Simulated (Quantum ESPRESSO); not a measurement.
# Optical response of CaS (Oldhamite), part 3 of 3

Wanted: where CaS (Oldhamite) starts to absorb, how strongly, and its refractive index. The cell comes from an older database entry, whose edges can differ from later determinations, mostly by under a per cent.

Quantum ESPRESSO 7.5; DFT, PBE, plane waves with norm-conserving potentials (PseudoDojo), scalar-relativistic, independent-particle optical response without local fields and without the non-local commutator.

So far. Step 2 (Ground state): There is a gap, 2.42 eV on this mesh (points off the mesh can give less), so no carriers' term is needed.

The database entry behind the starting cell differs from later determinations by our own check (0.1 to 0.3 % short, probably kX units), so it need not match the best structure at ambient conditions.

## (5) Dielectric function

The spectrum is a sum over vertical transitions between filled and empty bands at the fixed density, so many empty bands are needed.

This step: DFT, PBE, plane waves with norm-conserving potentials (PseudoDojo), scalar-relativistic, independent-particle optical response without local fields and without the non-local commutator (Quantum ESPRESSO 7.5).

The input, epsilon.in:

```
&inputpp
  prefix = 'x'
  outdir = './tmp'
  calculation = 'eps'
/
&energy_grid
  smeartype = 'gauss'
  intersmear = 0.3
  wmin = 0.0
  wmax = 22
  nw = 500
/
```

Launch:

```bash
mpirun -n 4 epsilon.x -nk 4 -in epsilon.in
```

The program printed:

```text
[banner, memory and clock lines left out]

     Broadcasting variables...

     IMPORTANT: XC functional enforced from input :
     Exchange-correlation= PBE
                           (   1   4   3   4   0   0   0)
     Any further DFT definition will be discarded

     G-vector sticks info

     Fermi energy [eV] is:  6.08883
     The system is a dielectric...
     metallic system: redefining wmin =     0.000000

     Performing eps calculation...

     xx,yy,zz plasmon frequences [eV] are:    16.393329497   16.393329711   16.393329490
```

Run time: 3 s. Hardware: 4 MPI ranks of Arm Neoverse N1, shared host; peak memory 0.05 GiB.

This step gave:

```
electronic dielectric constant ε∞, mean over x, y and z (by symmetry where fewer were run) : 6.270
main peak of Im epsilon, first axis                                                        : 6.580 eV
centre of weight of the strongest loss peak in the window                                  : 17.01 eV
```

The Im ε, any direction has structure finer than the step of the table below, so its rows give means over 0.5 eV, whole bins alone (the curve runs from 0 to 22 eV). Peaks (eV: height): 5.29: 7.52, 5.86: 9.25, 6.57: 9.29, 7.41: 8.70, 11.90: 3.04.

Values under the direct gap are tails of Lorentzian lines. Im ε, any direction against photon energy; means over each step:

photon energy (eV), Im ε, any direction and a bar:
```
      0.5       0.02 
      1.0       0.05 
      1.5       0.08 
      2.0       0.14 
      2.5       0.25 #
      3.0       0.80 ###
      3.5       2.61 #########
      4.0       4.39 ###############
      4.5       5.51 ###################
      5.0       6.84 ########################
      5.5       7.11 #########################
      6.0       8.62 ##############################
      6.5       8.54 ##############################
      7.0       7.93 ############################
      7.5       8.34 #############################
      8.0       6.62 #######################
      8.5       5.22 ##################
      9.0       3.86 #############
      9.5       2.50 #########
     10.0       1.90 #######
     10.5       2.04 #######
     11.0       2.19 ########
     11.5       2.77 ##########
     12.0       2.81 ##########
     12.5       1.99 #######
     13.0       1.43 #####
     13.5       1.29 ####
     14.0       1.29 ####
     14.5       1.12 ####
     15.0       0.86 ###
     15.5       0.87 ###
     16.0       0.73 ##
     16.5       0.72 ##
     17.0       0.75 ###
     17.5       0.37 #
     18.0       0.32 #
     18.5       0.36 #
     19.0       0.25 #
     19.5       0.26 #
     20.0       0.22 #
     20.5       0.20 #
     21.0       0.19 #
     21.5       0.20 #
```

Table of Re ε, any direction by photon energy:

```
photon energy (eV)  Re ε, any direction
               0.0                 6.27
               0.5                 6.31
               1.0                 6.43
               1.5                 6.64
               2.0                 7.00
               2.5                 7.60
               3.0                 8.79
               3.5                 9.57
               4.0                 9.00
               4.5                 8.36
               5.0                 7.53
               5.5                 5.55
               6.0                 4.22
               6.5                 4.01
               7.0                 1.38
               7.5                0.233
               8.0                -2.30
               8.5                -1.89
               9.0                -1.95
               9.5                -1.85
              10.0               -0.524
              10.5               -0.128
              11.0                0.230
              11.5              -0.0115
              12.0               -0.626
              12.5               -0.961
              13.0               -0.533
              13.5               -0.297
              14.0               -0.242
              14.5               -0.237
              15.0               -0.133
              15.5               0.0810
              16.0               0.0640
              16.5                0.225
              17.0               0.0146
              17.5                0.197
              18.0                0.458
              18.5                0.599
              19.0                0.629
              19.5                0.767
              20.0                0.875
              20.5                0.987
              21.0                 1.13
              21.5                 1.25
              22.0                 1.44
```

The reflectivity at normal incidence, any direction has structure finer than the step of the table below, so its rows give means over 0.5 eV, whole bins alone (the curve runs from 0 to 22 eV). Peaks (eV: height): 7.94: 44.9, 9.43: 44.6, 12.70: 35.5, 17.15: 20.8.

Reflectivity at normal incidence, any direction against photon energy; means over each step:

photon energy (eV), reflectivity at normal incidence, any direction (%) and a bar:
```
      0.5       18.5 #############
      1.0       18.9 #############
      1.5       19.5 #############
      2.0       20.4 ##############
      2.5       21.9 ###############
      3.0       24.6 #################
      3.5       27.2 ###################
      4.0       28.3 ####################
      4.5       28.9 ####################
      5.0       30.5 #####################
      5.5       30.2 #####################
      6.0       33.7 #######################
      6.5       34.1 ########################
      7.0       34.7 ########################
      7.5       38.1 ##########################
      8.0       42.5 #############################
      8.5       41.0 ############################
      9.0       42.6 #############################
      9.5       43.4 ##############################
     10.0       28.2 ###################
     10.5       20.8 ##############
     11.0       17.9 ############
     11.5       21.9 ###############
     12.0       28.8 ####################
     12.5       33.8 #######################
     13.0       29.7 ####################
     13.5       23.9 ################
     14.0       22.5 ###############
     14.5       23.0 ################
     15.0       21.0 ##############
     15.5       15.5 ###########
     16.0       15.0 ##########
     16.5       10.8 #######
     17.0       16.3 ###########
     17.5       12.3 ########
     18.0        4.6 ###
     18.5        3.1 ##
     19.0        2.0 #
     19.5        0.9 
     20.0        0.5 
     20.5        0.3 
     21.0        0.3 
     21.5        0.5
```

Refractive index n and extinction k against photon energy:

```
photon energy (eV)      n        k
               0.0   2.50        0
               0.5   2.51  0.00459
               1.0   2.54  0.00974
               1.5   2.58   0.0163
               2.0   2.65   0.0260
               2.5   2.76   0.0445
               3.0   2.97    0.116
               3.5   3.12    0.435
               4.0   3.09    0.720
               4.5   3.04    0.930
               5.0   2.99     1.18
               5.5   2.67     1.26
               6.0   2.65     1.68
               6.5   2.63     1.70
               7.0   2.14     1.79
               7.5   2.08     2.03
               8.0   1.50     2.13
               8.5   1.35     1.92
               9.0   1.08     1.76
               9.5  0.787     1.57
              10.0  0.873     1.13
              10.5  0.983     1.05
              11.0   1.08    0.966
              11.5   1.19     1.19
              12.0   1.09     1.35
              12.5  0.805     1.27
              13.0  0.724     1.03
              13.5  0.715    0.899
              14.0  0.754    0.900
              14.5  0.684    0.840
              15.0  0.600    0.702
              15.5  0.699    0.639
              16.0  0.621    0.567
              16.5  0.691    0.503
              17.0  0.646    0.635
              17.5  0.550    0.326
              18.0  0.713    0.224
              18.5  0.807    0.229
              19.0  0.805    0.137
              19.5  0.887    0.142
              20.0  0.942    0.116
              20.5  0.998   0.0992
              21.0   1.06   0.0871
              21.5   1.12   0.0911
              22.0   1.20   0.0604
```

Values under the direct gap are tails of Lorentzian lines. Loss function −Im 1/ε at q → 0, any direction against energy loss; read off at these points:

energy loss (eV), loss function −Im 1/ε at q → 0, any direction and a bar:
```
     0.00       0.00 
     0.50       0.00 
     1.00       0.00 
     1.50       0.00 
     2.00       0.00 
     2.50       0.00 
     3.00       0.01 
     3.50       0.03 
     4.00       0.04 #
     4.50       0.06 #
     5.00       0.07 #
     5.50       0.09 #
     6.00       0.09 #
     6.50       0.09 #
     7.00       0.13 ##
     7.50       0.12 ##
     8.00       0.14 ##
     8.50       0.17 ##
     9.00       0.21 ###
     9.50       0.26 ####
    10.00       0.47 ######
    10.50       0.48 #######
    10.58       0.51 #######
    11.00       0.47 ######
    11.50       0.35 #####
    12.00       0.33 ####
    12.50       0.40 #####
    13.00       0.60 ########
    13.50       0.74 ##########
    14.00       0.71 ##########
    14.50       0.83 ###########
    15.00       1.16 ################
    15.21       1.28 #################
    15.50       1.11 ###############
    16.00       1.41 ###################
    16.50       1.30 ##################
    17.00       1.22 #################
    17.41       2.21 ##############################
    17.50       2.14 #############################
    18.00       1.02 ##############
    18.50       0.75 ##########
    19.00       0.50 #######
    19.50       0.39 #####
    20.00       0.27 ####
    20.50       0.20 ###
    21.00       0.14 ##
    21.50       0.13 ##
    22.00       0.07 #
```

At chosen wavelengths:

```
wavelength (nm)     n      k  R (%)     1/α
           1550  2.52  0.008   18.7   16 µm
           1064  2.55  0.012   19.0  7.2 µm
            532  2.71  0.036   21.3  1.2 µm
            405  3.00  0.144   25.1  224 nm
            365  3.12  0.352   27.1   83 nm
            248  2.99  1.177   30.9   17 nm
            193  2.61  1.578   32.8  9.7 nm
```

Below the direct gap, k and the depth come from the tails of the Lorentzian lines, not from transitions.

Rows near the edge hang on the gap, which this functional as a rule makes too small, and phonon-assisted absorption is left out.

## (6) Summary of results

- electronic dielectric constant ε∞, mean over x, y and z (by symmetry where fewer were run) (independent particles): 6.27
- main peak of Im epsilon, first axis: 6.58 eV
- centre of weight of the strongest loss peak in the window, first axis: 17.0 eV

At this level (PBE, independent particles) CaS has ε∞ = 6.27 and n = 2.52 at 1550 nm, and Im ε peaks at 6.6 eV. Distinct maxima of Im ε, read by a parabola through the highest points, lie at 5.31 eV (7.5), 5.88 eV (9.3), 6.58 eV (9.3) and 7.41 eV (8.7). Excitons and phonon-assisted transitions are missing, and so are local fields; PBE gaps are as a rule too small, which pulls the onset down and ε∞ up. epsilon.x leaves out the commutator of the non-local potential, so its intensities are off, as a rule too high. The sum runs over mesh points, so small or evenly spaced maxima can still be ripples of the mesh.

[Machine, clock, banner and «Message from routine» lines are left out of the logs.]

[Logs are printed without paths, hosts, clocks, repeated set-up lines and the standing remarks that a program may print on its own settings, such as how far it seeks lower states.]

[Hosts, paths, dates, database ids (printed as entryN), source tags and the programs' standing remarks are cut or masked in the printed files.]
